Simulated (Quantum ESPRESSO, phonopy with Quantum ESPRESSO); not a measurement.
# Phonon transport in AlP (F-43m) with pw.x and phono3py, part 5 of 5

Aim: the lattice thermal conductivity of AlP, from forces on displaced supercells.

Quantum ESPRESSO 7.5; DFT PBE, scalar-relativistic, plane waves, GBRV ultrasoft pseudopotentials.

So far. Step 4 (Self-consistent run): On a basis chosen for the relaxed cell the pressure is -0.022 GPa, small enough for phonons. Step 5 (Zone-centre response): The Born charges sum to zero within 0.044 e; the rest is removed before use. Acoustic frequencies in this log differ from zero by the error of the sum rule, which ph.x does not impose.

The database entry behind the starting cell differs from later determinations by our own check (0.1 to 0.3 % short, probably kX units), so it need not match the best structure at ambient conditions.

### Step 6. Forces on a displaced cell

One atom (for the harmonic constants) or a pair of atoms (for the cubic ones) is moved by a few hundredths of an ångström; the forces on all atoms give a column of force constants. The threshold is tight because the forces are small.

System of this step: AlP. The cell holds 54 atoms: 27 Al and 27 P. Cell: a = 11.680 Å, b = 11.680 Å, c = 11.680 Å, α = 60.0°, β = 60.0°, γ = 60.0°. It derives from AlP, repeated 3×3×3.

The input, disp-00001.in:

```
&control
   calculation = 'scf'
   prefix = 'x'
   outdir = './tmp'
   pseudo_dir = './pseudo'
   tprnfor = .true.
   disk_io = 'none'
/
&system
   ibrav = 0
   nat = 54
   ntyp = 2
   ecutwfc = 40.0
   ecutrho = 240.0
   occupations = 'fixed'
   nbnd = 110
/
&electrons
   conv_thr = 1.0d-11
   mixing_beta = 0.7
   electron_maxstep = 100
/
ATOMIC_SPECIES
 Al     26.9815  Al.upf
 P      30.9738  P.upf
CELL_PARAMETERS angstrom
     0.000000000    8.259000000    8.259000000
     8.259000000    0.000000000    8.259000000
     8.259000000    8.259000000    0.000000000
ATOMIC_POSITIONS crystal
 Al     0.001712330   0.000000000   0.000000000
 Al     0.333333333   0.000000000   0.000000000
 Al     0.666666667   0.000000000   0.000000000
 Al     0.000000000   0.333333333   0.000000000
 Al     0.333333333   0.333333333   0.000000000
 Al     0.666666667   0.333333333   0.000000000
 Al     0.000000000   0.666666667   0.000000000
 Al     0.333333333   0.666666667   0.000000000
 Al     0.666666667   0.666666667   0.000000000
 Al     0.000000000   0.000000000   0.333333333
 Al     0.333333333   0.000000000   0.333333333
 Al     0.666666667   0.000000000   0.333333333
 Al     0.000000000   0.333333333   0.333333333
 Al     0.333333333   0.333333333   0.333333333
 Al     0.666666667   0.333333333   0.333333333
 Al     0.000000000   0.666666667   0.333333333
 Al     0.333333333   0.666666667   0.333333333
 Al     0.666666667   0.666666667   0.333333333
 Al     0.000000000   0.000000000   0.666666667
 Al     0.333333333   0.000000000   0.666666667
 Al     0.666666667   0.000000000   0.666666667
 Al     0.000000000   0.333333333   0.666666667
 Al     0.333333333   0.333333333   0.666666667
 Al     0.666666667   0.333333333   0.666666667
 Al     0.000000000   0.666666667   0.666666667
 Al     0.333333333   0.666666667   0.666666667
 Al     0.666666667   0.666666667   0.666666667
 P      0.083333333   0.083333333   0.083333333
 P      0.416666667   0.083333333   0.083333333
 P      0.750000000   0.083333333   0.083333333
 P      0.083333333   0.416666667   0.083333333
 P      0.416666667   0.416666667   0.083333333
 P      0.750000000   0.416666667   0.083333333
 P      0.083333333   0.750000000   0.083333333
 P      0.416666667   0.750000000   0.083333333
 P      0.750000000   0.750000000   0.083333333
 P      0.083333333   0.083333333   0.416666667
 P      0.416666667   0.083333333   0.416666667
 P      0.750000000   0.083333333   0.416666667
 P      0.083333333   0.416666667   0.416666667
 P      0.416666667   0.416666667   0.416666667
 P      0.750000000   0.416666667   0.416666667
 P      0.083333333   0.750000000   0.416666667
 P      0.416666667   0.750000000   0.416666667
 P      0.750000000   0.750000000   0.416666667
 P      0.083333333   0.083333333   0.750000000
 P      0.416666667   0.083333333   0.750000000
 P      0.750000000   0.083333333   0.750000000
 P      0.083333333   0.416666667   0.750000000
 P      0.416666667   0.416666667   0.750000000
 P      0.750000000   0.416666667   0.750000000
 P      0.083333333   0.750000000   0.750000000
 P      0.416666667   0.750000000   0.750000000
 P      0.750000000   0.750000000   0.750000000
K_POINTS automatic
 2 2 2 0 0 0
```

The run is started by

```sh
OMP_NUM_THREADS=1 mpirun -n 4 pw.x -nk 4 -in disp-00001.in > disp-00001.out
```

What it wrote:

```text
[banner, memory and clock lines left out]
Program PWSCF v.7.5

     Message from routine setup:
     using ibrav=0 with symmetry is DISCOURAGED, use correct ibrav instead

     G-vector sticks info

     bravais-lattice index     =            0
     lattice parameter (alat)  =      22.0720  a.u.
     unit-cell volume          =    7603.4203 (a.u.)^3
     number of atoms/cell      =           54
     number of atomic types    =            2
     number of electrons       =       216.00
     number of Kohn-Sham states=          110
     kinetic-energy cutoff     =      40.0000  Ry
     charge density cutoff     =     240.0000  Ry
     scf convergence threshold =      1.0E-11
     mixing beta               =       0.7000
     number of iterations used =            8  plain     mixing
     Exchange-correlation=  SLA  PW   PBX  PBC
                           (   1   4   3   4   0   0   0)

     celldm(1)=  22.071982  celldm(2)=   0.000000  celldm(3)=   0.000000
     celldm(4)=   0.000000  celldm(5)=   0.000000  celldm(6)=   0.000000

     crystal axes: (cart. coord. in units of alat)
               a(1) = (   0.000000   0.707107   0.707107 )
               a(2) = (   0.707107   0.000000   0.707107 )
               a(3) = (   0.707107   0.707107   0.000000 )

     reciprocal axes: (cart. coord. in units 2 pi/alat)
               b(1) = ( -0.707107  0.707107  0.707107 )
               b(2) = (  0.707107 -0.707107  0.707107 )
               b(3) = (  0.707107  0.707107 -0.707107 )

     PseudoPot. # 1 for Al read from file:
     ./pseudo/Al.upf
     Pseudo is Ultrasoft + core correction, Zval =  3.0
     Using radial grid of  893 points,  3 beta functions with:
                l(1) =   0
                l(2) =   1
                l(3) =   2
     Q(r) pseudized with  8 coefficients,  rinner =    0.900   0.900   0.900
                                                       0.900   0.900

     PseudoPot. # 2 for P  read from file:
     ./pseudo/P.upf
     Pseudo is Ultrasoft + core correction, Zval =  5.0
     Using radial grid of  903 points,  6 beta functions with:
                l(1) =   0
                l(2) =   0
                l(3) =   1
                l(4) =   1
                l(5) =   2
                l(6) =   2
     Q(r) pseudized with  8 coefficients,  rinner =    1.300   1.300   1.300
                                                       1.300   1.300

     atomic species   valence    mass     pseudopotential
     Al                3.00    26.98150     Al( 1.00)
     P                 5.00    30.97380     P ( 1.00)

      2 Sym. Ops. (no inversion) found

   Cartesian axes

     site n.     atom                  positions (alat units)
         1        Al     tau(   1) = (   0.0000000   0.0012108   0.0012108  )
         2        Al     tau(   2) = (   0.0000000   0.2357023   0.2357023  )
         3        Al     tau(   3) = (   0.0000000   0.4714045   0.4714045  )
         4        Al     tau(   4) = (   0.2357023   0.0000000   0.2357023  )
         5        Al     tau(   5) = (   0.2357023   0.2357023   0.4714045  )
         6        Al     tau(   6) = (   0.2357023   0.4714045   0.7071068  )
[...]
25        Al     tau(  25) = (   0.9428090   0.4714045   0.4714045  )
        26        Al     tau(  26) = (   0.9428090   0.7071068   0.7071068  )
        27        Al     tau(  27) = (   0.9428090   0.9428090   0.9428090  )
        28        P      tau(  28) = (   0.1178511   0.1178511   0.1178511  )
        29        P      tau(  29) = (   0.1178511   0.3535534   0.3535534  )
        30        P      tau(  30) = (   0.1178511   0.5892557   0.5892557  )
        31        P      tau(  31) = (   0.3535534   0.1178511   0.3535534  )
        32        P      tau(  32) = (   0.3535534   0.3535534   0.5892557  )
        33        P      tau(  33) = (   0.3535534   0.5892557   0.8249579  )
[...]
Davidson diagonalization with overlap
     ethr =  1.72E-04,  avg # of iterations =  6.0

     total energy              =    -602.56049908 Ry
     estimated scf accuracy    <       0.01850612 Ry

     iteration #  4     ecut=    40.00 Ry     beta= 0.70
     Davidson diagonalization with overlap
     ethr =  8.57E-06,  avg # of iterations =  9.7

     total energy              =    -602.56541489 Ry
     estimated scf accuracy    <       0.00552408 Ry

     iteration #  5     ecut=    40.00 Ry     beta= 0.70
     Davidson diagonalization with overlap
     ethr =  2.56E-06,  avg # of iterations =  4.0

     total energy              =    -602.56446843 Ry
     estimated scf accuracy    <       0.00199256 Ry

     iteration #  6     ecut=    40.00 Ry     beta= 0.70
     Davidson diagonalization with overlap
     ethr =  9.22E-07,  avg # of iterations =  2.5

     total energy              =    -602.56507332 Ry
     estimated scf accuracy    <       0.00005152 Ry

[...]
total energy              =    -602.56526235 Ry
[...]
iteration # 13     ecut=    40.00 Ry     beta= 0.70
     Davidson diagonalization with overlap
     ethr =  2.03E-12,  avg # of iterations =  5.8

     total energy              =    -602.56526235 Ry
     estimated scf accuracy    <          5.0E-10 Ry

     iteration # 14     ecut=    40.00 Ry     beta= 0.70
     Davidson diagonalization with overlap
     ethr =  2.29E-13,  avg # of iterations =  4.5

     total energy              =    -602.56526235 Ry
     estimated scf accuracy    <          4.7E-11 Ry

     iteration # 15     ecut=    40.00 Ry     beta= 0.70
     Davidson diagonalization with overlap
     ethr =  1.00E-13,  avg # of iterations =  2.3

     End of self-consistent calculation

          k = 0.0000 0.0000 0.0000 ( 32647 PWs)   bands (ev):

    -6.6060  -5.5548  -5.5471  -5.5458  -5.5458  -5.5458  -5.5458  -5.5445
    -5.5374  -5.1725  -5.1667  -5.1665  -5.1665  -5.1662  -5.1605  -4.5149
    -4.5033  -4.5024  -4.5020  -4.5015  -4.5012  -4.5012  -4.5010  -4.5005
    -4.5001  -4.4992  -4.4873  -0.0756  -0.0725  -0.0714  -0.0693  -0.0690
    -0.0684  -0.0684  -0.0679  -0.0676  -0.0656  -0.0644  -0.0616   0.4947
     0.4970   0.5001   0.5001   0.5001   0.5001   0.5031   0.5054   0.7876
[...]
4.1836   4.7786   4.7806   4.7827   7.0108   7.7124

          k =-0.3536-0.3536 0.3536 ( 32514 PWs)   bands (ev):

[...]
4.5371   4.5402   4.5403   4.5438   7.0803   7.0841

          k =-0.7071 0.0000 0.0000 ( 32516 PWs)   bands (ev):

[...]
4.4706   4.4721   4.4722   4.4736   6.4083   7.2458

          k = 0.3536-0.3536-0.3536 ( 32514 PWs)   bands (ev):

[...]
4.5347   4.5384   4.5424   4.5425   7.0783   7.0817

          k =-0.3536-0.3536-0.3536 ( 32514 PWs)   bands (ev):

[...]
4.5381   4.5381   4.5422   4.5461   7.0782   7.0828

          k =-0.0000-0.7071 0.0000 ( 32516 PWs)   bands (ev):

[...]
3.1853   3.1871   3.1900   3.1910   3.2161   3.2178   3.2197   3.2201
     3.2204   3.2208   3.2230   3.2258   3.5897   3.5943   3.5972   3.5973
     3.5979   3.5980   3.6009   3.6056   4.0450   4.0471   4.0503   4.0526
     4.4681   4.4711   4.4731   4.4763   6.4083   7.2458

     highest occupied, lowest unoccupied level (ev):     4.7827    6.4083

!    total energy              =    -602.56526235 Ry
     estimated scf accuracy    <          5.2E-12 Ry

     The total energy is the sum of the following terms:
     one-electron contribution =      89.32268012 Ry
     hartree contribution      =      51.07812830 Ry
     xc contribution           =    -276.02280174 Ry
     ewald contribution        =    -466.94326904 Ry

     convergence has been achieved in  15 iterations

     Forces acting on atoms (cartesian axes, Ry/au):

     atom    1 type  1   force =    -0.00021585   -0.00578543   -0.00578543
     atom    2 type  1   force =    -0.00017796    0.00039849    0.00039849
     atom    3 type  1   force =     0.00018168    0.00039308    0.00039308
     atom    4 type  1   force =     0.00030182   -0.00048191    0.00027521
     atom    5 type  1   force =     0.00000012    0.00010522    0.00010501
     atom    6 type  1   force =    -0.00030185    0.00027199   -0.00048223
[...]
atom   52 type  2   force =    -0.00003284    0.00000813    0.00000813
     atom   53 type  2   force =     0.00003326    0.00000860    0.00000860
     atom   54 type  2   force =     0.00000020   -0.00001065   -0.00001065

     Total force =     0.009978     Total SCF correction =     0.000005
     Message from routine punch:
     Nothing written, as per user request (disk_io='none')
```

It took 6.4 min on 4 MPI ranks of Intel Xeon 6975P-C (Granite Rapids), shared host; 26 min of CPU time.

Numbers from this step:

```yaml
gap_on_the_k_mesh: 1.626 eV
```

At this level the gap is 1.63 eV on the k-mesh of the self-consistent run, which can miss the band edges.

### Step 7. Harmonic phonons by phonopy

This step: DFT PBE, scalar-relativistic, plane waves, GBRV ultrasoft pseudopotentials (phonopy with Quantum ESPRESSO 4.10.0 / 7.5).

Wall time 6.9 min (8 threads).

Numbers from this step:

| Property | Result |
| --- | --- |
| point group | -43m |
| highest frequency | 481.8 cm⁻¹ |
| Debye temperature from the second moment | 598 K |
| lowest frequency on the path | 0 cm⁻¹ |
| zero-point energy | 0.1103 eV/cell |
| Γ frequencies | 0, 0, 0, 427.0, 427.0, 427.0 cm⁻¹ (negative: imaginary) |

Phonopy, LO-TO term from ph.x's tensors. Phonon branches along the path, in cm⁻¹:

| point | branch 1 | branch 2 | branch 3 | branch 4 | branch 5 | branch 6 |
| --- | --- | --- | --- | --- | --- | --- |
| Γ | 0 | 0 | 0 | 427 | 427 | 482 |
| halfway | 116 | 116 | 212 | 410 | 410 | 461 |
| X | 148 | 148 | 353 | 391 | 391 | 398 |
| halfway | 148 | 163 | 342 | 381 | 392 | 406 |
| U | 145 | 192 | 323 | 364 | 395 | 418 |
| jump to K | 145 | 192 | 323 | 364 | 395 | 418 |
| halfway | 95 | 142 | 222 | 416 | 418 | 438 |
| Γ | 0 | 0 | 0 | 427 | 427 | 482 |
| halfway | 83 | 83 | 209 | 419 | 419 | 454 |
| L | 112 | 112 | 335 | 387 | 409 | 409 |
| halfway | 136 | 174 | 314 | 370 | 405 | 418 |
| W | 175 | 178 | 320 | 359 | 406 | 407 |
| halfway | 161 | 162 | 335 | 373 | 400 | 405 |
| X | 148 | 148 | 353 | 391 | 391 | 398 |

The phonon branches as a text plot (rows in cm⁻¹):

```
    472 |*****                     *********
    452 |     ****               **         *
    432 |****     *        ***  *  ********* **
    412 |    ***** **  **** *******         *******************
    391 |         **********                    ****         ****
    371 |              *******                      *****   ***
    351 |            ***                                 ***  ***
    331 |          **   ***                      ****       **
    311 |                  *                    *    *******
    291 |         *         **                 *
    271 |
    251 |       **            **             **
    231 |                       *
    211 |     **           *                *
    191 |                ** **                         ***
    171 |    *         **     ** **        *          *  *****
    151 |         *********     *                    * **     ***
    130 |       **         ***     **               ***
    110 |  ** **              ** **      **    ******
     90 |    *                  *           ***
     70 |  **                    *****     *
     50 | *                        **   ***
     30 | *                          *  *
     10 |*                            **
         Γ           X  U|K            Γ         L        W     X
```

Phonopy on the run's constants, 17x17x17 mesh, Gaussian sigma 3.7 cm⁻¹. The modes by wavenumber; read off at these points; values in 1/cm⁻¹/cell:

| wavenumber (cm⁻¹) | Al | P |
| --- | --- | --- |
| -10.0 | 0 | 0 |
| 0.0 | 2.9e-5 | 3.9e-5 |
| 10.0 | 1.8e-6 | 1.8e-6 |
| 20.0 | 1.3e-4 | 1.5e-4 |
| 30.0 | 2.3e-4 | 2.6e-4 |
| 40.0 | 2.3e-4 | 2.7e-4 |
| 50.0 | 9.3e-4 | 0.00107 |
| 60.0 | 8.4e-4 | 9.5e-4 |
| 70.0 | 0.00144 | 0.00165 |
| 80.0 | 0.00218 | 0.00248 |
| 90.0 | 0.00312 | 0.00351 |
| 100.0 | 0.00408 | 0.00452 |
| 110.0 | 0.00714 | 0.00770 |
| 120.0 | 0.00998 | 0.0105 |
| 130.0 | 0.0121 | 0.0123 |
| 140.0 | 0.0138 | 0.0132 |
| 148.7 | 0.0160 | 0.0144 |
| 150.0 | 0.0150 | 0.0135 |
| 160.0 | 0.00985 | 0.00875 |
| 170.0 | 0.00804 | 0.00699 |
| 180.0 | 0.00753 | 0.00645 |
| 190.0 | 0.00715 | 0.00588 |
| 200.0 | 0.00269 | 0.00253 |
| 210.0 | 7.6e-4 | 1.0e-3 |
| 220.0 | 9.9e-4 | 0.00134 |
| 230.0 | 0.00116 | 0.00161 |
| 240.0 | 0.00129 | 0.00179 |
| 250.0 | 0.00172 | 0.00248 |
| 260.0 | 0.00188 | 0.00275 |
| 270.0 | 0.00217 | 0.00334 |
| 280.0 | 0.00239 | 0.00384 |
| 290.0 | 0.00288 | 0.00499 |
| 300.0 | 0.00388 | 0.00788 |
| 310.0 | 0.00505 | 0.0139 |
| 314.0 | 0.00476 | 0.0149 |
| 320.0 | 0.00261 | 0.0102 |
| 330.0 | 9.5e-4 | 0.00449 |
| 340.0 | 1.7e-4 | 0.00167 |
| 350.0 | 1.4e-4 | 5.2e-4 |
| 360.0 | 0.00751 | 0.00165 |
| 370.0 | 0.0113 | 0.00411 |
| 380.0 | 0.00877 | 0.00426 |
| 390.0 | 0.0115 | 0.00911 |
| 400.0 | 0.0258 | 0.0255 |
| 410.0 | 0.0411 | 0.0386 |
| 414.4 | 0.0465 | 0.0448 |
| 420.0 | 0.0375 | 0.0363 |
| 430.0 | 0.00702 | 0.00523 |
| 440.0 | 0.00393 | 0.00269 |
| 450.0 | 0.00316 | 0.00224 |
| 460.0 | 0.00282 | 0.00211 |
| 470.0 | 0.00214 | 0.00170 |
| 480.0 | 8.2e-4 | 6.8e-4 |
| 490.0 | 1.3e-5 | 6.7e-6 |
| 500.0 | 0 | 0 |

Harmonic. Thermo, by row:

```
T (K)  F_vib (meV/atom)  S (J/mol-atom/K)  C_V (J/mol-atom/K)
    0             55.16                 0                   0
   50             55.02             1.119                2.94
  100             53.51             4.897               8.565
  150             49.83             9.347               13.51
  200             43.83             13.74               16.99
  250             35.64              17.8               19.25
  300             25.46             21.45               20.72
  350             13.48             24.72               21.71
  400             -0.11             27.67                22.4
  450            -15.15             30.34               22.89
  500            -31.51             32.77               23.26
  550            -49.07                35               23.54
  600            -67.75             37.06               23.75
  650            -87.45             38.96               23.92
  700            -108.1             40.74               24.06
  750            -129.7             42.41               24.17
  800              -152             43.97               24.26
  850            -175.2             45.44               24.34
  900            -199.1             46.83                24.4
  950            -223.7             48.16               24.45
 1000              -249             49.41                24.5
```

No LO-TO term. The modes at Γ (shares of kinetic energy by element, %):

```
mode  frequency (cm⁻¹)  symmetry  Al %  P %
   1               0.0        T2    47   53
   2               0.0        T2    47   53
   3               0.0        T2    47   53
   4             427.0        T2    53   47
   5             427.0        T2    53   47
   6             427.0        T2    53   47
```

Displacements in mode 6 (427.0 cm⁻¹), the largest set to 1:
```
Al1  0.00  1.00  0.24
P2   0.00 -0.87 -0.21
```

No mode is imaginary beyond numerical noise along the path.

The time given is that of the 2 pw.x runs on displaced cells behind this step.

### Step 8. Outcome

| Property | Result |
| --- | --- |
| κ at 300 K | not obtained |

What this shows: The third-order batch did not finish on sound settings.

[Logs are printed without paths, hosts, clocks, repeated set-up lines and the standing remarks that a program may print on its own settings, such as how far it seeks lower states.]

[Hosts, paths, dates, database ids (printed as entryN), source tags and the programs' standing remarks are cut or masked in the printed files.]

[A step with changed settings may run another functional than the one named; its input shows which.]

[Of the runs on displaced cells, only some may be shown.]
